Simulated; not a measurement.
# H_i (bond centre, by C) in SiC (P6_3mc), charge +1

One charge state (+1) of a hydrogen interstitial in SiC (P6_3mc), run in a cell of 108 host atoms with 1 H put in.

Program: an electronic-structure code. Level of theory: plane-wave PAW DFT, r2SCAN; relaxation and single points of a defect supercell at fixed charge in a uniform background. Results are calculated unless marked as measured.

### 1. Starting point

The cell holds 109 atoms: 54 Si, 54 C and 1 H. Cell: a = 9.236 Å, b = 9.236 Å, c = 15.108 Å, α = 90.0°, β = 90.0°, γ = 120.0°. It derives from SiC (space group P6_3mc). Nearest the centre at fractional (0.611, 0.389, 0.521): H109 at 0.00 Å, C59 at 0.94 Å, Si89 at 0.94 Å, Si53 at 2.37 Å, Si101 at 2.37 Å, C47 at 2.37 Å, C95 at 2.37 Å, Si51 at 2.38 Å. The cell carries charge +1.

Known beforehand: the electronic dielectric constant, (7.09, 7.09, 7.35), and the static one, (10.43, 10.43, 10.95), computed on the host (DFPT, PBEsol, on the r2SCAN cell), and a cell off the functional's own equilibrium shifts the ionic part.

The cell's shortest repeat is 9.2 Å.

### 2. Relaxation, r2SCAN

Random displacements of about 0.05 Å break the site symmetry at the start, so that the relaxation can reach a distorted minimum if there is one. Forces are taken at one point at (¼, ¼, ¼). The cell holds 1 electron fewer than the neutral one, with a uniform background that keeps it neutral on the whole.

Contents of qp1.relax/input.yaml:

```yaml
crystal:
  lattice:
    - [9.23599493, 0.0, 0.0]
    - [-4.61799746, 7.99860624, 0.0]
    - [0.0, 0.0, 15.1078644]
  atoms:
    - { symbol: Si, position: [0.11111111, 0.22222222, 0.8329854] }
    - { symbol: Si, position: [0.22222222, 0.11111111, 0.3329854] }
    - { symbol: Si, position: [0.22222222, 0.11111111, 0.66650102] }
[... 1 atom line left out ...]
    - { symbol: Si, position: [0.0, 0.0, 0.49972248] }
[... 5 atom lines left out ...]
    - { symbol: C, position: [0.22222222, 0.11111111, 0.54152848] }
[... 2 atom lines left out ...]
    - { symbol: Si, position: [0.22222222, 0.44444444, 0.3329854] }
    - { symbol: Si, position: [0.22222222, 0.44444444, 0.66650102] }
[... 1 atom line left out ...]
    - { symbol: Si, position: [0.0, 0.33333333, 0.49972248] }
[... 2 atom lines left out ...]
    - { symbol: C, position: [0.0, 0.33333333, 0.37436694] }
[... 2 atom lines left out ...]
    - { symbol: C, position: [0.22222222, 0.44444444, 0.54152848] }
[... 5 atom lines left out ...]
    - { symbol: Si, position: [0.0, 0.66666667, 0.49972248] }
[... 2 atom lines left out ...]
    - { symbol: C, position: [0.0, 0.66666667, 0.37436694] }
[... 2 atom lines left out ...]
    - { symbol: C, position: [0.22222222, 0.77777778, 0.54152848] }
[... 2 atom lines left out ...]
    - { symbol: Si, position: [0.55555556, 0.11111111, 0.3329854] }
    - { symbol: Si, position: [0.55555556, 0.11111111, 0.66650102] }
[... 1 atom line left out ...]
    - { symbol: Si, position: [0.33333333, 0.0, 0.49972248] }
[... 2 atom lines left out ...]
    - { symbol: C, position: [0.33333333, 0.0, 0.37436694] }
    - { symbol: C, position: [0.44444444, 0.22222222, 0.70799668] }
[... 1 atom line left out ...]
    - { symbol: C, position: [0.55555556, 0.11111111, 0.54152848] }
[... 2 atom lines left out ...]
    - { symbol: Si, position: [0.55555556, 0.44444444, 0.3329854] }
    - { symbol: Si, position: [0.55555556, 0.44444444, 0.66650102] }
[... 1 atom line left out ...]
    - { symbol: Si, position: [0.33333333, 0.33333333, 0.49972248] }
[... 2 atom lines left out ...]
    - { symbol: C, position: [0.33333333, 0.33333333, 0.37436694] }
    - { symbol: C, position: [0.44444444, 0.55555556, 0.70799668] }
    - { symbol: C, position: [0.55555556, 0.44444444, 0.20799668] }
    - { symbol: C, position: [0.55555556, 0.44444444, 0.54152848] }
[... 2 atom lines left out ...]
    - { symbol: Si, position: [0.55555556, 0.77777778, 0.3329854] }
    - { symbol: Si, position: [0.55555556, 0.77777778, 0.66650102] }
[... 1 atom line left out ...]
    - { symbol: Si, position: [0.33333333, 0.66666667, 0.49972248] }
[... 5 atom lines left out ...]
    - { symbol: C, position: [0.55555556, 0.77777778, 0.54152848] }
[... 5 atom lines left out ...]
    - { symbol: Si, position: [0.66666667, 0.0, 0.49972248] }
[... 2 atom lines left out ...]
    - { symbol: C, position: [0.66666667, 0.0, 0.37436694] }
    - { symbol: C, position: [0.77777778, 0.22222222, 0.70799668] }
[... 1 atom line left out ...]
    - { symbol: C, position: [0.88888889, 0.11111111, 0.54152848] }
[... 2 atom lines left out ...]
    - { symbol: Si, position: [0.88888889, 0.44444444, 0.3329854] }
    - { symbol: Si, position: [0.88888889, 0.44444444, 0.66650102] }
[... 1 atom line left out ...]
    - { symbol: Si, position: [0.66666667, 0.33333333, 0.49972248] }
[... 2 atom lines left out ...]
    - { symbol: C, position: [0.66666667, 0.33333333, 0.37436694] }
    - { symbol: C, position: [0.77777778, 0.55555556, 0.70799668] }
[... 1 atom line left out ...]
    - { symbol: C, position: [0.88888889, 0.44444444, 0.54152848] }
[... 2 atom lines left out ...]
    - { symbol: Si, position: [0.88888889, 0.77777778, 0.3329854] }
    - { symbol: Si, position: [0.88888889, 0.77777778, 0.66650102] }
[... 1 atom line left out ...]
    - { symbol: Si, position: [0.66666667, 0.66666667, 0.49972248] }
[... 2 atom lines left out ...]
    - { symbol: C, position: [0.66666667, 0.66666667, 0.37436694] }
[... 2 atom lines left out ...]
    - { symbol: C, position: [0.88888889, 0.77777778, 0.54152848] }
[... 1 atom line left out ...]
    - { symbol: H, position: [0.611111, 0.388889, 0.520626] }
  host:
    repeats: [3, 3, 1]
    atoms:
      - { symbol: Si, position: [0.33333333, 0.66666667, 0.8329854] }
      - { symbol: Si, position: [0.66666667, 0.33333333, 0.3329854] }
      # ... 10 more atoms of the perfect host
total_charge: 1
basis:
  ecutwfc: 500
  xc_grid: 2
hamiltonian:
  xc: r2scan
  pseudopotentials: { kind: paw, paw: { folder: soft_1 } }
kpoints:
  mp_grid: { grid: [1, 1, 1], shift: [0.25, 0.25, 0.25] }
scf:
  occupations: { method: fixed }
  max_iter: 80
output:
  forces: true
  charged_corrections:
    epsilon: [7.09, 7.09, 7.35]
    static_epsilon: [10.43, 10.43, 10.95]
    defect_position: [0.611111, 0.388889, 0.520626]
relax:
  f_tol: 0.02
  max_steps: 80
  random_displacement: { amplitude: 0.05, seed: 5579 }
checkpoint:
  write: "../qp1.relax.run"
  compress: false
  write_wavefunctions: true
  write_every: 100000
```

Run with:

```bash
> dft run input.yaml --threads 8 --pin off --max-ram 15073MiB --backend cpu --events-out ev --progress --plain --runs-dir out
```

Numbers of over 12 decimals in the logs are rounded to 6 here.

The log of the run:

```text
[... repeated set-up lines and file paths are left out, and long positions are rounded to six places ...]
Engine: dft, aarch64-unknown-linux-gnu
Pseudopotentials: kind: paw
Pseudopotential: Si, paw, valence charge 4, recommended cutoff 500 eV (meta_gga), soft_1/Si.paw
Pseudopotential: C, paw, valence charge 4, recommended cutoff 500 eV (meta_gga), soft_1/C.paw
Pseudopotential: H, paw, valence charge 1, recommended cutoff 500 eV (meta_gga), soft_1/H.paw
Functional definition: r2SCAN
  parameter k0 = 0.174
  parameter k1 = 0.065
  parameter a1 = 4.9479
  exchange = r2scan_x(k0 = k0, k1 = k1, a1 = a1)
  correlation = r2scan_c
Crystal: 109 atoms, lattice volume = 1116.095 Å³
Basis set: ecut = 500 eV, 28399 PW (Γ), exchange–correlation on 144×144×240 points (8 copies of the dense FFT grid, shifted against one another)
Bands: 325, of which v1, the nominal top of the filled ones, is band 216 counted from 1 (215 counted from 0)
Symmetry: 1 space group operations
k-points: 1
Non-local potential: Si, projectors of the file, l = 0: 2, l = 1: 2, l = 2: 1
Non-local potential: C, projectors of the file, l = 0: 2, l = 1: 2, l = 2: 1
Non-local potential: H, projectors of the file, l = 0: 2, l = 1: 1
PAW form: soft (Blöchl's): semilocal exchange-correlation on the pseudo side does not see the compensation charge
PAW frozen core: Si, regenerated for the run's functional (the file was generated under x = pbe(κ = 0.804, μ = 0.219515), c = pbe(β = 0.066725))
PAW frozen core: C, regenerated for the run's functional (the file was generated under x = pbe(κ = 0.804, μ = 0.219515), c = pbe(β = 0.066725))
PAW one-centre angular grid: Si, 302 points (default); XC on 160 Gauss nodes
PAW one-centre angular grid: C, 302 points (default); XC on 219 of its mesh's 2255 points in the sphere
PAW one-centre angular grid: H, 302 points (default); XC on 160 Gauss nodes
Initial density: superposition of atomic densities (chi_scale 0.1, normalization cell, long waves kept (reshape's long-wave potential 0.02 eV rms))
Initial wavefunctions: pseudopotential atomic-orbital guess
Functional: x = r2scan, c = r2scan; τ floored in thin density (d = 2e-4 eV/Å³)
SCF iter   1: F=—  HF=-48211.395643 eV  |F-HF|=—  |Δ(HF+E_count)|=         —  Δρ=1.34e-1  dr2=2.48e2  dr2_τ=2.78e1  ethr=3.10e-3  ⟨swp⟩=5.0  Hψ=1107  notcnv=0  defer=106
preconditioner: auto → Resta (q_TF=auto, 2.329 Å⁻¹)  ε∞=3.8  [insulator: Δε(μ)=4.339 eV  Ē_g=13.726 eV  n_scr=244 (ndim 8)  ℏωp=23.1 eV  f_vac=0.000  ε∞_Penn≈3.8]
SCF iter   2: F=—  HF=-48149.184796 eV  |F-HF|=—  |Δ(HF+E_count)|=    6.22e1  Δρ=4.99e-2  dr2=2.57e1  dr2_τ=2.83e0  ethr=3.10e-3  ⟨swp⟩=3.0  Hψ=675  notcnv=0  defer=106
SCF iter   3: F=—  HF=-48150.668477 eV  |F-HF|=—  |Δ(HF+E_count)|=    1.48e0  Δρ=1.89e-2  dr2=2.62e0  dr2_τ=8.79e-2  ethr=3.10e-3  ⟨swp⟩=2.0  Hψ=497  notcnv=0  defer=107
SCF iter   4: F=—  HF=-48151.155040 eV  |F-HF|=—  |Δ(HF+E_count)|=   4.87e-1  Δρ=1.67e-3  dr2=2.14e-2  dr2_τ=2.61e-3  ethr=6.06e-4  ⟨swp⟩=2.0  Hψ=439  notcnv=0  defer=107
SCF iter   5: F=—  HF=-48151.159955 eV  |F-HF|=—  |Δ(HF+E_count)|=   4.91e-3  Δρ=4.25e-4  dr2=2.34e-3  dr2_τ=1.92e-4  ethr=4.95e-6  ⟨swp⟩=3.0  Hψ=441  notcnv=0  defer=107
SCF iter   6: F=—  HF=-48151.159881 eV  |F-HF|=—  |Δ(HF+E_count)|=   7.40e-5  Δρ=1.17e-4  dr2=1.77e-4  dr2_τ=1.75e-5  ethr=5.41e-7  ⟨swp⟩=2.0  Hψ=446  notcnv=0  defer=107
SCF iter   7: F=-48151.159907 eV  HF=-48151.159907 eV  |F-HF|=1.56e-8  |Δ(HF+E_count)|=   2.69e-5  Δρ=2.91e-5  dr2=8.54e-6  dr2_τ=7.40e-7  ethr=2.31e-9  ⟨swp⟩=4.0  Hψ=1144  notcnv=0
SCF 1 converged in 7 iterations: F = -48151.159907 eV  dr2 = 8.54e-6
  greatest PAW one-centre occupation: 0.688 electrons in one spin orbital (limit 2), on the C atom at site 58 (counted from 0), in its partial waves of l = 0
relax step   1: F+E_penalty+E_count = -48151.15990739 eV  Δ(F+E_penalty+E_count) = +0.000e0 eV  max|allowed force component| = 2.273e1 eV/Å  Δτ_max = 0.0000 Å  (7 SCF iters, dr2 threshold 1.00e-5 eV, accepted)
[... the SCF cycles and remarks between the steps are left out from here to the last step ...]
relax step   2: F+E_penalty+E_count = -48157.33331469 eV  Δ(F+E_penalty+E_count) = -6.173e0 eV  max|allowed force component| = 1.053e1 eV/Å  Δτ_max = 0.1023 Å  (6 SCF iters, dr2 threshold 1.00e-4 eV, accepted)
relax step   3: F+E_penalty+E_count = -48159.70931038 eV  Δ(F+E_penalty+E_count) = -2.376e0 eV  max|allowed force component| = 5.086e0 eV/Å  Δτ_max = 0.2000 Å  (6 SCF iters, dr2 threshold 1.00e-4 eV, accepted)
relax step   4: F+E_penalty+E_count = -48160.25960572 eV  Δ(F+E_penalty+E_count) = -5.503e-1 eV  max|allowed force component| = 1.680e0 eV/Å  Δτ_max = 0.2000 Å  (4 SCF iters, dr2 threshold 1.00e-4 eV, accepted)
relax step   5: F+E_penalty+E_count = -48160.47531967 eV  Δ(F+E_penalty+E_count) = -2.157e-1 eV  max|allowed force component| = 3.068e-1 eV/Å  Δτ_max = 0.1956 Å  (5 SCF iters, dr2 threshold 1.00e-4 eV, accepted)
relax step   6: F+E_penalty+E_count = -48160.53467072 eV  Δ(F+E_penalty+E_count) = -5.935e-2 eV  max|allowed force component| = 6.156e-1 eV/Å  Δτ_max = 0.2000 Å  (6 SCF iters, dr2 threshold 5.88e-6 eV, accepted)
relax step   7: F+E_penalty+E_count = -48160.57286469 eV  Δ(F+E_penalty+E_count) = -3.819e-2 eV  max|allowed force component| = 1.013e0 eV/Å  Δτ_max = 0.1753 Å  (4 SCF iters, dr2 threshold 2.37e-5 eV, accepted)
relax step   8: F+E_penalty+E_count = -48160.65655653 eV  Δ(F+E_penalty+E_count) = -8.369e-2 eV  max|allowed force component| = 4.746e-1 eV/Å  Δτ_max = 0.2000 Å  (5 SCF iters, dr2 threshold 1.00e-4 eV, accepted)
relax step   9: F+E_penalty+E_count = -48160.64437037 eV  Δ(F+E_penalty+E_count) = +1.219e-2 eV  max|allowed force component| = 6.924e-1 eV/Å  Δτ_max = 0.2000 Å  (5 SCF iters, dr2 threshold 4.94e-5 eV, rejected (line search))
relax step  10: F+E_penalty+E_count = -48160.66927753 eV  Δ(F+E_penalty+E_count) = -1.272e-2 eV  max|allowed force component| = 5.244e-2 eV/Å  Δτ_max = 0.1000 Å  (6 SCF iters, accepted)
relax step  11: F+E_penalty+E_count = -48160.67344509 eV  Δ(F+E_penalty+E_count) = -4.168e-3 eV  max|allowed force component| = 1.122e-1 eV/Å  Δτ_max = 0.1000 Å  (6 SCF iters, accepted)
relax step  12: F+E_penalty+E_count = -48160.66893520 eV  Δ(F+E_penalty+E_count) = +4.510e-3 eV  max|allowed force component| = 4.333e-1 eV/Å  Δτ_max = 0.1478 Å  (6 SCF iters, dr2 threshold 7.86e-7 eV, rejected (line search))
relax step  13: F+E_penalty+E_count = -48160.67642788 eV  Δ(F+E_penalty+E_count) = -2.983e-3 eV  max|allowed force component| = 1.003e-1 eV/Å  Δτ_max = 0.0739 Å  (6 SCF iters, accepted)
[...]
relax step  17: F+E_penalty+E_count = -48160.67716055 eV  Δ(F+E_penalty+E_count) = +5.287e-3 eV  max|allowed force component| = 4.149e-1 eV/Å  Δτ_max = 0.1754 Å  (5 SCF iters, dr2 threshold 2.35e-6 eV, rejected (line search))
relax step  18: F+E_penalty+E_count = -48160.68616569 eV  Δ(F+E_penalty+E_count) = -3.718e-3 eV  max|allowed force component| = 6.539e-2 eV/Å  Δτ_max = 0.0877 Å  (6 SCF iters, accepted)
relax step  19: F+E_penalty+E_count = -48160.68773293 eV  Δ(F+E_penalty+E_count) = -1.567e-3 eV  max|allowed force component| = 1.339e-1 eV/Å  Δτ_max = 0.0978 Å  (5 SCF iters, dr2 threshold 8.14e-7 eV, accepted)
relax step  20: F+E_penalty+E_count = -48160.68853235 eV  Δ(F+E_penalty+E_count) = -7.994e-4 eV  max|allowed force component| = 8.649e-2 eV/Å  Δτ_max = 0.0134 Å  (4 SCF iters, dr2 threshold 3.41e-6 eV, accepted)
relax step  21: F+E_penalty+E_count = -48160.68912304 eV  Δ(F+E_penalty+E_count) = -5.907e-4 eV  max|allowed force component| = 4.553e-2 eV/Å  Δτ_max = 0.0090 Å  (4 SCF iters, dr2 threshold 3.12e-6 eV, accepted)
relax step  22: F+E_penalty+E_count = -48160.68987274 eV  Δ(F+E_penalty+E_count) = -7.497e-4 eV  max|allowed force component| = 2.227e-2 eV/Å  Δτ_max = 0.0384 Å  (5 SCF iters, dr2 threshold 5.74e-7 eV, accepted)
relax step  23: F+E_penalty+E_count = -48160.69019458 eV  Δ(F+E_penalty+E_count) = -3.218e-4 eV  max|allowed force component| = 2.600e-2 eV/Å  Δτ_max = 0.0330 Å  (5 SCF iters, accepted)
relax step  24: F+E_penalty+E_count = -48160.68883591 eV  Δ(F+E_penalty+E_count) = +1.359e-3 eV  max|allowed force component| = 7.371e-2 eV/Å  Δτ_max = 0.0691 Å  (6 SCF iters, rejected (line search))
SCF iter   1: F=—  HF=-48160.690871 eV  |F-HF|=—  |Δ(HF+E_count)|=         —  Δρ=5.73e-4  dr2=3.17e-3  dr2_τ=1.24e-3  ethr=5.51e-6  ⟨swp⟩=5.0  Hψ=738  notcnv=0  defer=107
SCF iter   2: F=—  HF=-48160.691088 eV  |F-HF|=—  |Δ(HF+E_count)|=   2.17e-4  Δρ=3.17e-4  dr2=6.81e-4  dr2_τ=1.90e-5  ethr=7.33e-7  ⟨swp⟩=2.0  Hψ=428  notcnv=0  defer=107
SCF iter   3: F=—  HF=-48160.691128 eV  |F-HF|=—  |Δ(HF+E_count)|=   3.98e-5  Δρ=4.91e-5  dr2=1.39e-5  dr2_τ=1.17e-6  ethr=1.58e-7  ⟨swp⟩=2.0  Hψ=437  notcnv=0  defer=105
SCF iter   4: F=—  HF=-48160.690684 eV  |F-HF|=—  |Δ(HF+E_count)|=   4.43e-4  Δρ=9.59e-6  dr2=7.60e-7  dr2_τ=1.02e-7  ethr=3.22e-9  ⟨swp⟩=2.0  Hψ=437  notcnv=0  defer=104
SCF iter   5: F=-48160.690685 eV  HF=-48160.690685 eV  |F-HF|=5.76e-9  |Δ(HF+E_count)|=   2.61e-7  Δρ=2.55e-6  dr2=6.84e-8  dr2_τ=1.01e-8  ethr=2.31e-11  ⟨swp⟩=5.0  Hψ=1135  notcnv=0
SCF 25 converged in 5 iterations: F = -48160.690685 eV  dr2 = 6.84e-8
relax step  25: F+E_penalty+E_count = -48160.69068457 eV  Δ(F+E_penalty+E_count) = -4.900e-4 eV  max|allowed force component| = 1.394e-2 eV/Å  Δτ_max = 0.0336 Å  (5 SCF iters, accepted)
NSCF: frozen V_eff on 1 k-points
the band table was solved once a step of the walk had ended and its energy, with any forces and stress, was formed, with the checks that follow a solve (1711 applications of the Hamiltonian). They found nothing against the state; [...]
iter 1 solved again at ethr=1.58e-11 eV; its pass at ethr=3.10e-3 eV (dr2=6.84e-8 eV) is discarded
SCF iter   1: F=—  HF=-48160.690685 eV  |F-HF|=—  |Δ(HF+E_count)|=         —  Δρ=2.54e-6  dr2=6.84e-8  dr2_τ=1.01e-8  ethr=1.58e-11  ⟨swp⟩=1.0  Hψ=903  notcnv=0
SCF iter   2: F=-48160.690685 eV  HF=-48160.690685 eV  |F-HF|=9.50e-9  |Δ(HF+E_count)|=   7.12e-9  Δρ=1.25e-6  dr2=1.35e-8  dr2_τ=8.60e-10  ethr=1.58e-11  ⟨swp⟩=4.0  Hψ=788  notcnv=0
SCF 26 converged in 2 iterations: F = -48160.690685 eV  dr2 = 1.35e-8
NSCF: frozen V_eff on 1 k-points
the band table was solved once a step of the walk had ended and its energy, with any forces and stress, was formed, with the checks that follow a solve (1051 applications of the Hamiltonian). They found nothing against the state; [...]
SCF converged after 2 iterations
Free energy (F): -48160.690685 eV
Harris-Foulkes:  -48160.690685 eV  (|F-HF|=9.50e-9)
Internal energy: -48160.690685 eV  (E = F + TS)
E sigma→0 (E₀):  -48160.690685 eV
Fermi energy:    9.145831 eV
--- Per-component energies (eV) ---
  E_band       = 1363.071812
  E_kinetic    = 7211.642575
  E_local      = -5136.594334  (includes V_loc(G=0)·N_el)
  E_nonlocal   = 2376.333803
  E_hartree    = 1741.712099
  E_xc         = -5478.399093
  E_vxc        = -6362.906738  (∫ρ·V_xc dr)
  E_paw        = -33474.193667  (= ΣΔE_a)
  E_vpaw       = -504.821927  (= ΣTr[D̂ρ^β])
  E_aug_tail   = 0.000717  (compensation charges beyond the density's cutoff)
  E_vtau       = 295.993665  (kinetic-family band-sum trace: ∫τ·v_τ [+ j·A + Jᵃ·Aᵃ] dr)
  E_ewald      = -15395.727609
  E_core_change = -5.465177  (= ΣΔE_core)
  E_smearing   = -0.000000  (= −TS)
  E_closure    = 0.000000  (closes the sum)
  E_deformation_potential = 18.109043  (in the stress; not in F)
  Σ components = -48160.690685   (vs F -48160.690685, Δ=0.00e0)
--- Forces (eV/Å), atoms counted from 1 ---
  atom   1  Si     0.00113309     0.00228958     0.00199475
  atom   2  Si     0.00133553     0.00173647     0.00114349
  [... 44 atoms left out ...]
  atom  47  C     -0.00557993     0.00493325     0.00332616
  [... 2 atoms left out ...]
  atom  50  Si    -0.00033114    -0.00482483    -0.00332405
  atom  51  Si     0.00358065    -0.00304927    -0.00106554
  [... 1 atom left out ...]
  atom  53  Si     0.00389069    -0.00314085    -0.00141251
  [... 5 atoms left out ...]
  atom  59  C     -0.00715824    -0.00953245    -0.00114223
  [... 29 atoms left out ...]
  atom  89  Si     0.00333114    -0.00254831     0.00487179
  [... 2 atoms left out ...]
  atom  92  C     -0.00172606     0.00310941    -0.00079719
  [... 2 atoms left out ...]
  atom  95  C     -0.00493114     0.00211043     0.00333279
  [... 5 atoms left out ...]
  atom 101  Si     0.00028915    -0.00210200    -0.00096129
  [... 7 atoms left out ...]
  atom 109  H      0.01399007     0.00839361     0.00341561
  max |Σ_I F_I| component: 3.10e-2 eV/Å
--- Charged-cell corrections in eV (Makov–Payne, q = +1.000 e, ε = [10.430, 10.430, 10.950]) ---
  F (periodic)     = -48160.690685  (uncorrected; the corrections below are reported, never added to it)
  E_corr1          = +0.166523  (monopole, q²α_M/2ε̄L, of the cell on which ε is isotropic)
  F Makov-Payne    = -48160.524162  (F + E_corr1; no measured alignment; for a localised charge, not one spread in a band: unchecked)
  no potential alignment in this run, which stands beside a crystal: run the host's input off dft write-host-input, and read the two finished runs by dft place-levels (neither reads a slab, a wire or a sheet, whose cell leaves a vacuum)
--- Band table (eV) ---
  k-point 0: bands = ["-6.7958", "-6.2495", "-6.0900", "-5.9347", [... 317 left out ...] "18.1036", "18.1631", "18.1742", "18.2116"]
--- Relaxed structure (25 steps of the walk, 21 accepted, 0 SCFs on fresh bases) ---
  F+E_penalty+E_count = -48160.69068457 eV   max|allowed force component| = 1.394e-2 eV/Å
  atoms:
    - { symbol: Si, position: [0.111084, 0.220622, 0.832931] }
    - { symbol: Si, position: [0.223191, 0.111605, 0.332237] }
    [... 44 atoms left out ...]
    - { symbol: C, position: [0.555274, 0.109191, 0.541197] }
    [... 2 atoms left out ...]
    - { symbol: Si, position: [0.556148, 0.444146, 0.331524] }
    - { symbol: Si, position: [0.549476, 0.437610, 0.673612] }
    [... 1 atom left out ...]
    - { symbol: Si, position: [0.330969, 0.334690, 0.499111] }
    [... 5 atoms left out ...]
    - { symbol: C, position: [0.560811, 0.443605, 0.541814] }
    [... 29 atoms left out ...]
    - { symbol: Si, position: [0.668907, 0.327036, 0.496775] }
    [... 2 atoms left out ...]
    - { symbol: C, position: [0.666905, 0.333064, 0.373116] }
    [... 2 atoms left out ...]
    - { symbol: C, position: [0.889037, 0.444176, 0.540897] }
    [... 5 atoms left out ...]
    - { symbol: Si, position: [0.669940, 0.680896, 0.493026] }
    [... 7 atoms left out ...]
    - { symbol: H, position: [0.682942, 0.541168, 0.570744] }
```

Run time: 5.4 min. Hardware: 8 threads of Arm Neoverse V1, shared host; peak memory 3.1 GiB.

[end of part 1 of 2]

[Logs are printed without paths, hosts, clocks, repeated set-up lines and the standing remarks that a program may print on its own settings, such as how far it seeks lower states.]

[Hosts, paths, dates, database ids (printed as entryN), source tags and the programs' standing remarks are cut or masked in the printed files.]

[A defect's name tells the site on which it was built; relaxed atoms can leave that site.]

[For some hosts the program warned that the k-mesh of the response run may be too coarse for force constants and the static dielectric constant; such warnings are not shown here.]
